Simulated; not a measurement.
# CaNi5 (P6/mmm) as a reference phase

Wanted: CaNi5 (P6/mmm) at rest, in the settings of the defect cells.

Method: plane-wave PAW DFT, r2SCAN; relaxation of a reference phase for chemical potentials; PAW set soft_1.

## 1. The starting structure

It takes space group P6/mmm (No. 191, hexagonal). The conventional cell has a = 4.875 Å, b = 4.875 Å, c = 3.895 Å, α = 90.00°, β = 90.00°, γ = 120.00°. Ca has 18 Ni at 2.81 to 3.12 Å nearest. Ni has 8 Ni at 2.40 to 2.44 Å and 4 Ca at 3.12 Å nearest. Nearest to Ni lie 9 Ni at 2.40 to 2.81 Å and 3 Ca at 2.81 Å. Farther neighbours are not listed.

## 2. Reference phase

Cell and atoms are relaxed together, until forces and stress fall under their thresholds.

Contents of r2scan/input.yaml:

```yaml
crystal:
  lattice:
    - [4.8749353, 0.0, 0.0]
    - [-2.4374677, 4.2218178, 0.0]
    - [0.0, 0.0, 3.895068]
  atoms:
    - { symbol: Ca, position: [0.0, 0.0, 0.0] }
    - { symbol: Ni, position: [0.5, 0.0, 0.5], spin: 1.5 }
    - { symbol: Ni, position: [0.5, 0.5, 0.5], spin: 1.5 }
    - { symbol: Ni, position: [0.0, 0.5, 0.5], spin: 1.5 }
    - { symbol: Ni, position: [0.33333333, 0.66666667, 0.0], spin: 1.5 }
    - { symbol: Ni, position: [0.66666667, 0.33333333, 0.0], spin: 1.5 }
magnetization:
  spin_polarized: true
basis:
  ecutwfc: 500
  xc_grid: 2
hamiltonian:
  xc: r2scan
  pseudopotentials: { kind: paw, paw: { folder: soft_1 } }
kpoints:
  mp_grid: { grid: [9, 9, 10] }
scf:
  occupations: { method: fermi_dirac, width: 0.05 }
  max_iter: 150
output:
  forces: true
  stress: true
relax:
  f_tol: 0.01
  max_steps: 60
  cell: {}
checkpoint:
  write: "../r2scan.run"
  compress: false
  write_wavefunctions: false
  write_every: 100000
```

Launch:

```
> dft run input.yaml --threads 4 --pin off --max-ram 6594MiB --backend cpu --events-out ev --progress --plain --runs-dir out
```

Numbers of over 12 decimals in the logs are rounded to 6 here.

What it wrote:

```text
[... repeated set-up lines and file paths are left out, and long positions are rounded to six places ...]
Engine: dft, aarch64-unknown-linux-gnu
Pseudopotentials: kind: paw
Pseudopotential: Ca, paw, valence charge 10, recommended cutoff 500 eV (meta_gga), soft_1/Ca.paw
Pseudopotential: Ni, paw, valence charge 18, recommended cutoff 500 eV (meta_gga), soft_1/Ni.paw
Functional definition: r2SCAN
  parameter k0 = 0.174
  parameter k1 = 0.065
  parameter a1 = 4.9479
  exchange = r2scan_x(k0 = k0, k1 = k1, a1 = a1)
  correlation = r2scan_c
Crystal: 6 atoms, lattice volume = 80.165 Å³
Basis set: ecut = 500 eV, 2025 PW (Γ), exchange–correlation on 72×72×60 points (8 copies of the dense FFT grid, shifted against one another)
Bands: 65, of which v1, the nominal top of the filled ones, is band 50 counted from 1 (49 counted from 0)
Symmetry: 24 space group operations
Space group: P6/mmm (ITA 191), of the structure as read, at distance tolerance 4.3e-5 Å
Magnetic group: BNS 191.233 (UNI 1463), of the structure as read, at distance tolerance 4.3e-5 Å
k-points: 72 of 810
Non-local potential: Ca, projectors of the file, l = 0: 3, l = 1: 2, l = 2: 2
Non-local potential: Ni, projectors of the file, l = 0: 3, l = 1: 2, l = 2: 3, l = 3: 1
PAW form: soft (Blöchl's): semilocal exchange-correlation on the pseudo side does not see the compensation charge
PAW frozen core: Ca, regenerated for the run's functional (the file was generated under x = pbe(κ = 0.804, μ = 0.219515), c = pbe(β = 0.066725))
PAW frozen core: Ni, regenerated for the run's functional (the file was generated under x = pbe(κ = 0.804, μ = 0.219515), c = pbe(β = 0.066725))
PAW one-centre angular grid: Ca, 302 points (default); XC on 160 Gauss nodes
PAW one-centre angular grid: Ni, 590 points (default); XC on 160 Gauss nodes
Initial density: superposition of atomic densities (chi_scale 0.1, normalization cell, long waves kept (reshape's long-wave potential 0.00 eV rms))
Starting moments: Σ|m| = 7.5 μB on 5 of 6 sites
Initial wavefunctions: pseudopotential atomic-orbital guess
Functional: x = r2scan, c = r2scan; τ floored in thin density (d = 2e-4 eV/Å³)
SCF iter   1: F=—  HF=-31047.078263 eV  |F-HF|=—  |Δ(HF+E_count)|=         —  Δρ=7.62e-2 (↑7.62e-2 ↓7.16e-2)  dr2=1.23e1  dr2_τ=4.63e-2  dr2_m=1.38e-1  M=5.747 μB ∫|m|=6.780 μB  β_m=1.00  ethr=3.10e-3  ⟨swp⟩=7.2  Hψ=40913  notcnv=0  defer=45
Mixer restart at iter 1: flushing history
preconditioner: auto → Kerker (q_TF=auto, 2.831 Å⁻¹)  [metal: Δε(μ)=0.004 eV  Ē_g=9.749 eV  σ=0.050 eV  W_gap=0.02  n_scr=26 (ndim 8)  ℏωp=31.6 eV  f_vac=0.000  D(μ)=11.68/eV (n_scr^D=186)]
spin=Collinear: Kerker preconditioning applied to the charge; magnetization (m = ρ↑ − ρ↓) channel mixes plain (no charge-response kernel on spin).
SCF iter   2: F=—  HF=-31043.588725 eV  |F-HF|=—  |Δ(HF+E_count)|=    3.49e0  Δρ=2.18e-2 (↑2.00e-2 ↓2.18e-2)  dr2=4.80e-1  dr2_τ=3.94e-2  dr2_m=1.93e-1  M=4.630 μB ∫|m|=6.371 μB  β_m=1.00  ethr=3.10e-3  ⟨swp⟩=2.9  Hψ=16499  notcnv=0  defer=732  κ⁻¹=1.0e0(r=1)
SCF iter   3: F=—  HF=-31044.972416 eV  |F-HF|=—  |Δ(HF+E_count)|=    1.38e0  Δρ=1.87e-2 (↑9.69e-3 ↓1.87e-2)  dr2=2.51e-1  dr2_τ=2.93e-3  dr2_m=5.68e-2  M=4.143 μB ∫|m|=6.093 μB  β_m=1.00  ethr=4.80e-4  ⟨swp⟩=3.2  Hψ=17350  notcnv=0  defer=788  κ⁻¹=1.5e-2(r=2)
SCF iter   4: F=—  HF=-31046.507620 eV  |F-HF|=—  |Δ(HF+E_count)|=         —  Δρ=2.95e-2 (↑2.95e-2 ↓1.53e-2)  dr2=3.10e-1  dr2_τ=2.19e-3  dr2_m=3.05e-1  M=3.465 μB ∫|m|=5.108 μB  β_m=1.00  ethr=2.51e-4  ⟨swp⟩=4.0  Hψ=19159  notcnv=0  defer=789
Mixer restart at iter 4: flushing history
SCF iter   5: F=—  HF=-31048.794021 eV  |F-HF|=—  |Δ(HF+E_count)|=    2.29e0  Δρ=8.31e-2 (↑3.07e-2 ↓8.31e-2)  dr2=6.45e0  dr2_τ=8.58e-3  dr2_m=5.29e-1  M=2.713 μB ∫|m|=4.004 μB  β_m=1.00  ethr=5.00e-5  ⟨swp⟩=3.1  Hψ=21068  notcnv=0  defer=789
SCF iter   6: F=—  HF=-31048.355327 eV  |F-HF|=—  |Δ(HF+E_count)|=   4.39e-1  Δρ=1.65e-2 (↑1.34e-2 ↓1.65e-2)  dr2=7.89e-1  dr2_τ=2.28e-2  dr2_m=2.41e-3  M=2.746 μB ∫|m|=3.913 μB  β_m=1.00  ethr=5.00e-5  ⟨swp⟩=3.4  Hψ=24064  notcnv=0  defer=942  κ⁻¹=1.0e0(r=1)
SCF iter   7: F=—  HF=-31048.574141 eV  |F-HF|=—  |Δ(HF+E_count)|=   2.19e-1  Δρ=1.17e-2 (↑7.24e-3 ↓1.17e-2)  dr2=4.14e-1  dr2_τ=2.89e-4  dr2_m=5.27e-3  M=2.698 μB ∫|m|=3.769 μB  β_m=1.00  ethr=5.00e-5  ⟨swp⟩=2.3  Hψ=17157  notcnv=0  defer=923  κ⁻¹=1.3e-2(r=2)
SCF iter   8: F=—  HF=-31048.628024 eV  |F-HF|=—  |Δ(HF+E_count)|=   5.39e-2  Δρ=5.15e-3 (↑4.44e-3 ↓5.15e-3)  dr2=1.54e-1  dr2_τ=2.86e-4  dr2_m=8.67e-4  M=2.638 μB ∫|m|=3.607 μB  β_m=1.00  ethr=5.00e-5  ⟨swp⟩=2.1  Hψ=14421  notcnv=0  defer=925  κ⁻¹=1.3e-3(r=3)
SCF iter   9: F=—  HF=-31048.460660 eV  |F-HF|=—  |Δ(HF+E_count)|=   1.67e-1  Δρ=1.15e-2 (↑8.57e-3 ↓1.15e-2)  dr2=1.77e-1  dr2_τ=3.77e-4  dr2_m=1.73e-3  M=2.480 μB ∫|m|=3.248 μB  β_m=1.00  ethr=5.00e-5  ⟨swp⟩=3.0  Hψ=19488  notcnv=0  defer=921  κ⁻¹=5.6e-5(r=4)
SCF iter  10: F=—  HF=-31048.593437 eV  |F-HF|=—  |Δ(HF+E_count)|=   1.33e-1  Δρ=3.53e-3 (↑3.53e-3 ↓2.11e-3)  dr2=1.23e-2  dr2_τ=7.11e-5  dr2_m=9.43e-4  M=2.646 μB ∫|m|=3.610 μB  β_m=1.00  ethr=5.00e-5  ⟨swp⟩=3.0  Hψ=19242  notcnv=0  defer=908  κ⁻¹=1.2e-5(r=5)
SCF iter  11: F=—  HF=-31048.617536 eV  |F-HF|=—  |Δ(HF+E_count)|=   2.41e-2  Δρ=1.41e-3 (↑1.41e-3 ↓1.24e-3)  dr2=3.26e-3  dr2_τ=2.91e-5  dr2_m=1.33e-4  M=2.625 μB ∫|m|=3.552 μB  β_m=1.00  ethr=1.23e-5  ⟨swp⟩=2.1  Hψ=14696  notcnv=0  defer=892  κ⁻¹=7.8e-6(r=6)
SCF iter  12: F=—  HF=-31048.615666 eV  |F-HF|=—  |Δ(HF+E_count)|=   1.87e-3  Δρ=4.39e-3 (↑1.52e-3 ↓4.39e-3)  dr2=1.39e-2  dr2_τ=3.24e-5  dr2_m=2.06e-3  M=2.638 μB ∫|m|=3.568 μB  β_m=1.00  ethr=3.26e-6  ⟨swp⟩=2.0  Hψ=17827  notcnv=0  defer=892  κ⁻¹=3.9e-6(r=7)
SCF iter  13: F=—  HF=-31048.624201 eV  |F-HF|=—  |Δ(HF+E_count)|=   8.53e-3  Δρ=7.25e-4 (↑7.25e-4 ↓7.17e-4)  dr2=8.53e-4  dr2_τ=2.29e-6  dr2_m=4.99e-6  M=2.603 μB ∫|m|=3.500 μB  β_m=1.00  ethr=3.26e-6  ⟨swp⟩=2.0  Hψ=17828  notcnv=0  defer=892  κ⁻¹=1.6e-6(r=8)
SCF iter  14: F=—  HF=-31048.623369 eV  |F-HF|=—  |Δ(HF+E_count)|=   8.32e-4  Δρ=3.73e-4 (↑3.07e-4 ↓3.73e-4)  dr2=2.00e-4  dr2_τ=8.75e-7  dr2_m=2.79e-6  M=2.601 μB ∫|m|=3.498 μB  β_m=1.00  ethr=8.53e-7  ⟨swp⟩=1.0  Hψ=9362  notcnv=0  defer=892  κ⁻¹=3.4e-6(r=8)
SCF iter  15: F=—  HF=-31048.623680 eV  |F-HF|=—  |Δ(HF+E_count)|=   3.11e-4  Δρ=2.61e-4 (↑2.61e-4 ↓2.45e-4)  dr2=1.08e-4  dr2_τ=3.21e-7  dr2_m=3.79e-7  M=2.608 μB ∫|m|=3.515 μB  β_m=1.00  ethr=2.00e-7  ⟨swp⟩=2.0  Hψ=14218  notcnv=0  defer=892  κ⁻¹=5.2e-6(r=8)
[...]
relax step   3: F+E_penalty+E_count = -31048.62427929 eV  Δ(F+E_penalty+E_count) = -5.352e-5 eV  max|allowed force component| = 3.469e-18 eV/Å  Δτ_max = 0.0000 Å  P = -0.005 GPa  Ω = 80.400 Å³  energy of the carried Pulay correction = -1.794e-4 eV  (10 SCF iters, dr2 threshold 1.06e-7 eV, accepted)
Initial wavefunctions: pseudopotential atomic-orbital guess (no wavefunctions were taken with the density)
iter 1 solved again at ethr=1.09e-6 eV; its pass at ethr=3.10e-3 eV (dr2=1.09e-3 eV) is discarded
SCF iter   1: F=—  HF=-31048.624293 eV  |F-HF|=—  |Δ(HF+E_count)|=         —  Δρ=4.51e-4 (↑3.27e-4 ↓4.51e-4)  dr2=2.54e-4  dr2_τ=4.44e-7  dr2_m=3.43e-6  M=2.612 μB ∫|m|=3.529 μB  β_m=1.00  ethr=1.09e-6  ⟨swp⟩=3.0  Hψ=63385  notcnv=0
SCF iter   2: F=—  HF=-31048.624539 eV  |F-HF|=—  |Δ(HF+E_count)|=   2.46e-4  Δρ=4.82e-4 (↑3.56e-4 ↓4.82e-4)  dr2=3.17e-4  dr2_τ=2.20e-6  dr2_m=3.40e-6  M=2.615 μB ∫|m|=3.532 μB  β_m=1.00  ethr=2.54e-7  ⟨swp⟩=2.0  Hψ=14268  notcnv=0  κ⁻¹=1.0e0(r=1)
SCF iter   3: F=—  HF=-31048.624467 eV  |F-HF|=—  |Δ(HF+E_count)|=   7.17e-5  Δρ=2.26e-4 (↑1.48e-4 ↓2.26e-4)  dr2=6.27e-5  dr2_τ=1.96e-7  dr2_m=1.27e-6  M=2.615 μB ∫|m|=3.532 μB  β_m=1.00  ethr=2.54e-7  ⟨swp⟩=2.3  Hψ=12165  notcnv=0  κ⁻¹=6.1e-4(r=2)
SCF iter   4: F=—  HF=-31048.624457 eV  |F-HF|=—  |Δ(HF+E_count)|=   1.03e-5  Δρ=1.26e-4 (↑8.62e-5 ↓1.26e-4)  dr2=1.98e-5  dr2_τ=8.71e-8  dr2_m=3.38e-7  M=2.615 μB ∫|m|=3.532 μB  β_m=1.00  ethr=6.27e-8  ⟨swp⟩=1.0  Hψ=9360  notcnv=0  κ⁻¹=5.1e-5(r=3)
SCF iter   5: F=—  HF=-31048.624455 eV  |F-HF|=—  |Δ(HF+E_count)|=   2.04e-6  Δρ=5.30e-5 (↑3.71e-5 ↓5.30e-5)  dr2=3.42e-6  dr2_τ=3.12e-8  dr2_m=5.64e-8  M=2.615 μB ∫|m|=3.532 μB  β_m=1.00  ethr=1.98e-8  ⟨swp⟩=2.4  Hψ=12202  notcnv=0  κ⁻¹=3.4e-6(r=4)
SCF iter   6: F=—  HF=-31048.624456 eV  |F-HF|=—  |Δ(HF+E_count)|=   1.28e-6  Δρ=1.90e-5 (↑1.38e-5 ↓1.90e-5)  dr2=4.09e-7  dr2_τ=5.89e-9  dr2_m=6.01e-9  M=2.615 μB ∫|m|=3.532 μB  β_m=1.00  ethr=3.42e-9  ⟨swp⟩=1.5  Hψ=10823  notcnv=0  κ⁻¹=1.5e-6(r=5)
SCF iter   7: F=—  HF=-31048.624456 eV  |F-HF|=—  |Δ(HF+E_count)|=   4.54e-7  Δρ=1.38e-5 (↑1.02e-5 ↓1.38e-5)  dr2=2.26e-7  dr2_τ=1.57e-9  dr2_m=3.04e-9  M=2.615 μB ∫|m|=3.532 μB  β_m=1.00  ethr=4.09e-10  ⟨swp⟩=1.1  Hψ=9374  notcnv=0  κ⁻¹=7.7e-7(r=6)
SCF iter   8: F=—  HF=-31048.624456 eV  |F-HF|=—  |Δ(HF+E_count)|=   5.47e-8  Δρ=8.85e-6 (↑6.43e-6 ↓8.85e-6)  dr2=9.02e-8  dr2_τ=6.36e-10  dr2_m=1.40e-9  M=2.615 μB ∫|m|=3.532 μB  β_m=1.00  ethr=2.26e-10  ⟨swp⟩=1.0  Hψ=9360  notcnv=0  κ⁻¹=7.8e-8(r=7)
SCF iter   9: F=—  HF=-31048.624456 eV  |F-HF|=—  |Δ(HF+E_count)|=   4.18e-8  Δρ=2.20e-6 (↑1.98e-6 ↓2.20e-6)  dr2=5.53e-9  dr2_τ=1.17e-10  dr2_m=2.48e-11  M=2.615 μB ∫|m|=3.532 μB  β_m=1.00  ethr=9.02e-11  ⟨swp⟩=1.0  Hψ=9365  notcnv=0  κ⁻¹=2.5e-8(r=8)
SCF iter  10: F=—  HF=-31048.624456 eV  |F-HF|=—  |Δ(HF+E_count)|=   3.79e-8  Δρ=1.09e-6 (↑1.09e-6 ↓8.07e-7)  dr2=1.20e-9  dr2_τ=1.59e-11  dr2_m=1.77e-11  M=2.615 μB ∫|m|=3.532 μB  β_m=1.00  ethr=5.53e-12  ⟨swp⟩=2.0  Hψ=14501  notcnv=0  κ⁻¹=7.8e-8(r=8)
SCF iter  11: F=—  HF=-31048.624456 eV  |F-HF|=—  |Δ(HF+E_count)|=   7.95e-9  Δρ=3.71e-7 (↑3.71e-7 ↓1.59e-7)  dr2=4.82e-11  dr2_τ=2.26e-12  dr2_m=2.04e-11  M=2.615 μB ∫|m|=3.532 μB  β_m=1.00  ethr=1.20e-12  ⟨swp⟩=2.0  Hψ=13045  notcnv=0  κ⁻¹=2.9e-7(r=8)
SCF iter  12: F=—  HF=-31048.624456 eV  |F-HF|=—  |Δ(HF+E_count)|=   2.11e-9  Δρ=1.69e-7 (↑9.61e-8 ↓1.69e-7)  dr2=1.10e-11  dr2_τ=1.46e-13  dr2_m=9.18e-12  M=2.615 μB ∫|m|=3.532 μB  β_m=1.00  ethr=1.00e-12  ⟨swp⟩=2.1  Hψ=12613  notcnv=0  κ⁻¹=2.0e-7(r=8)
SCF iter  13: F=—  HF=-31048.624456 eV  |F-HF|=—  |Δ(HF+E_count)|=  5.38e-10  Δρ=8.11e-8 (↑3.70e-8 ↓8.11e-8)  dr2=2.17e-12  dr2_τ=4.18e-14  dr2_m=1.52e-12  M=2.615 μB ∫|m|=3.532 μB  β_m=1.00  ethr=1.00e-12  ⟨swp⟩=1.5  Hψ=11218  notcnv=0  κ⁻¹=1.3e-7(r=8)
SCF iter  14: F=—  HF=-31048.624456 eV  |F-HF|=—  |Δ(HF+E_count)|=  2.18e-11  Δρ=3.95e-8 (↑3.95e-8 ↓3.67e-8)  dr2=4.42e-13  dr2_τ=2.87e-14  dr2_m=5.56e-13  M=2.615 μB ∫|m|=3.532 μB  β_m=1.00  ethr=1.00e-12  ⟨swp⟩=1.0  Hψ=9360  notcnv=0  κ⁻¹=1.6e-6(r=8)
SCF iter  15: F=-31048.624456 eV  HF=-31048.624456 eV  |F-HF|=1.09e-11  |Δ(HF+E_count)|=  1.82e-11  Δρ=1.68e-7 (↑6.25e-8 ↓1.68e-7)  dr2=3.52e-11  dr2_τ=6.51e-14  dr2_m=2.22e-12  M=2.615 μB ∫|m|=3.532 μB  ethr=1.00e-12  ⟨swp⟩=2.5  Hψ=29047  notcnv=0
SCF 4 converged in 15 iterations: F = -31048.624456 eV  dr2 = 3.52e-11
relax step   4: F+E_penalty+E_count = -31048.62445648 eV  Δ(F+E_penalty+E_count) = -1.772e-4 eV  max|allowed force component| = 5.397e-18 eV/Å  Δτ_max = 0.0000 Å  P = -0.002 GPa  Ω = 80.400 Å³  stress off target by 1.28e-2 GPa  SCF on the basis re-selected at this cell (its energy is not comparable with the rows above)  (15 SCF iters)
basis re-selected at this cell: Δ(F+E_penalty+E_count) = -1.772e-4 eV, ΔP = +0.003 GPa vs the last step (what re-selecting the basis moved, of the pressure what is left beyond the Pulay correction that the steps carried, after the strain that the cell walked [...]
SCF converged after 15 iterations
Stability not checked: this state was not tested for a lower state beside it, because the mixer in use, unlike msr1, does not test its closes by its own steps (another_mixer; see scf.mixing.algorithm and scf.lower_state_search)
Magnetization: 2.6152 μB (51.3076 up, 48.6924 down)
Absolute magnetization: 3.5385 μB (∫|ρ↑−ρ↓|, with the PAW one-centre terms)
Spin contamination: 0.1057 ħ² per cell (⟨S²⟩ above its minimum at these occupations)
Per-site moments (μB) at R_I (Å): [(-0.047936, 1.163513), (0.627318, 0.990970), (0.627318, 0.990970), [... 3 left out ...]
Free energy (F): -31048.624456 eV
Harris-Foulkes:  -31048.624456 eV  (|F-HF|=1.09e-11)
Internal energy: -31048.582974 eV  (E = F + TS)
E sigma→0 (E₀):  -31048.603715 eV
Entropy (-TS):   -0.041482 eV (-6.914 meV/atom)
Fermi energy:    14.493481 eV
--- Per-component energies (eV) ---
  E_band       = -1913.338961
  E_kinetic    = 1957.900874
  E_local      = -17967.249065  (includes V_loc(G=0)·N_el)
  E_nonlocal   = -474.054989
  E_hartree    = 9361.783803
  E_xc         = -670.917783
  E_vxc        = -982.612076  (∫ρ·V_xc dr)
  E_paw        = -9227.518707  (= ΣΔE_a)
  E_vpaw       = -3236.304745  (= ΣTr[D̂ρ^β])
  E_aug_tail   = 0.002453  (compensation charges beyond the density's cutoff)
  E_vtau       = 65.410322  (kinetic-family band-sum trace: ∫τ·v_τ [+ j·A + Jᵃ·Aᵃ] dr)
  E_ewald      = -14026.808559
  E_core_change = -1.721003  (= ΣΔE_core)
  E_smearing   = -0.041482  (= −TS)
  E_closure    = -0.000000  (closes the sum)
  Σ components = -31048.624456   (vs F -31048.624456, Δ=0.00e0)
--- Forces (eV/Å), atoms counted from 1 ---
  atom   1  Ca     0.00000000    -0.00000000     0.00000000
  atom   2  Ni     0.00000000     0.00000000     0.00000000
  atom   3  Ni     0.00000000     0.00000000     0.00000000
  atom   4  Ni     0.00000000     0.00000000     0.00000000
  atom   5  Ni     0.00000000    -0.00000000     0.00000000
  atom   6  Ni    -0.00000000     0.00000000     0.00000000
  max |Σ_I F_I| component: 2.31e-18 eV/Å
--- Stress (GPa, compression-positive) ---
        0.003239      -0.000000       0.000000
       -0.000000       0.003239       0.000000
        0.000000       0.000000      -0.012761
  P = ⅓ Tr σ = -0.0021 GPa (-0.021 kbar)
--- Relaxed structure (3 steps of the walk, 3 accepted, 1 SCFs on fresh bases) ---
  F+E_penalty+E_count = -31048.62445648 eV   max|allowed force component| = 5.397e-18 eV/Å   (the final SCF, on the basis selected at the relaxed cell)
  cell:  # Å, volume = 80.3997 Å³
    - [4.885487, 2.892999709302985e-8, 0.0]
    - [-2.442744, 4.230956, 0.0]
    - [0.0, 0.0, 3.889627]
  atoms:
    - { symbol: Ca, position: [0, 0, 0.0] }
    - { symbol: Ni, position: [0.5, 0.0, 0.500000] }
    - { symbol: Ni, position: [0.5, 0.5, 0.500000] }
    - { symbol: Ni, position: [0.0, 0.5, 0.500000] }
    - { symbol: Ni, position: [0.333333, 0.666667, 0.0] }
    - { symbol: Ni, position: [0.666667, 0.333333, 0.0] }
```

Wall time 2.6 min (4 threads of Arm Neoverse V1, shared host); peak memory 0.97 GiB; 10 min of CPU time.

Step by step:

```
step  energy less that of the first step (eV)  largest force component (eV/Å)  pressure (GPa)  volume (Å³)
   1                                   0.0000                          0.0000            0.35        80.16
   2                                  -0.0004                          0.0000            0.11        80.32
   3                                  -0.0004                          0.0000            0.00        80.40
  4*                                  -0.0006                          0.0000            0.00        80.40
```

Relaxation steps marked * repeat the geometry before them on a plane-wave basis chosen anew for their cell, so energy and pressure can jump there.

The run keeps the 24 symmetry operations that it works with, so distortions that break them were not tested.

| conventional cell, symmetrised | before | after | change |
| --- | --- | --- | --- |
| a (Å) | 4.875 | 4.885 | +0.2 % |
| b (Å) | 4.875 | 4.885 | +0.2 % |
| c (Å) | 3.895 | 3.890 | -0.1 % |
| volume (Å³/atom) | 13.36 | 13.40 | +0.3 % |

Final coordinates:

```xyz
6
Lattice="4.8855 0.0000 0.0000 -2.4427 4.2310 0.0000 0.0000 0.0000 3.8896" Properties=species:S:1:pos:R:3 pbc="T T T"
Ca    0.0000    0.0000    0.0000
Ni    2.4427    0.0000    1.9448
Ni    1.2214    2.1155    1.9448
Ni   -1.2214    2.1155    1.9448
Ni    0.0000    2.8206    0.0000
Ni    2.4427    1.4103    0.0000
```

This step gave:

| Item | Value |
| --- | --- |
| total moment | 2.615 μB |
| integral of the absolute spin density | 3.538 μB |
| site moments | -0.04794, 0.6273, 0.6273, 0.6273, 0.5779, 0.5779 μB |
| spin contamination | 0.1057 |
| energy per atom on the program's zero | -5174.7673 eV |

Site moment by atom:

```csv
atom,site moment (μB)
Ca1,-0.048
Ni2,0.627
Ni3,0.627
Ni4,0.627
Ni5,0.578
Ni6,0.578
```

The cell grew by 0.3 % in volume.

## 3. Outcome

```
formation energy from Ca (fcc) and Ni (fcc) : -0.079 eV/atom
volume per atom, start and end              : 13.36 and 13.40 Å³
cell vectors at the end, lengths            : 4.885, 4.885, 3.890 Å
total moment per atom                       : 0.44 μB
```

In words: The energy per atom is on the program's own zero and has a meaning only in differences between runs alike. One magnetic start was tried, so a lower magnetic order may exist. More than half of the starting moments were lost; a state of higher spin may be the true one.

[Logs are printed without paths, hosts, clocks, repeated set-up lines and the standing remarks that a program may print on its own settings, such as how far it seeks lower states.]

[Elemental Th, Pa, Ac and Ra were run at their measured lattice, without relaxation.]

[Hosts, paths, dates, database ids (printed as entryN), source tags and the programs' standing remarks are cut or masked in the printed files.]
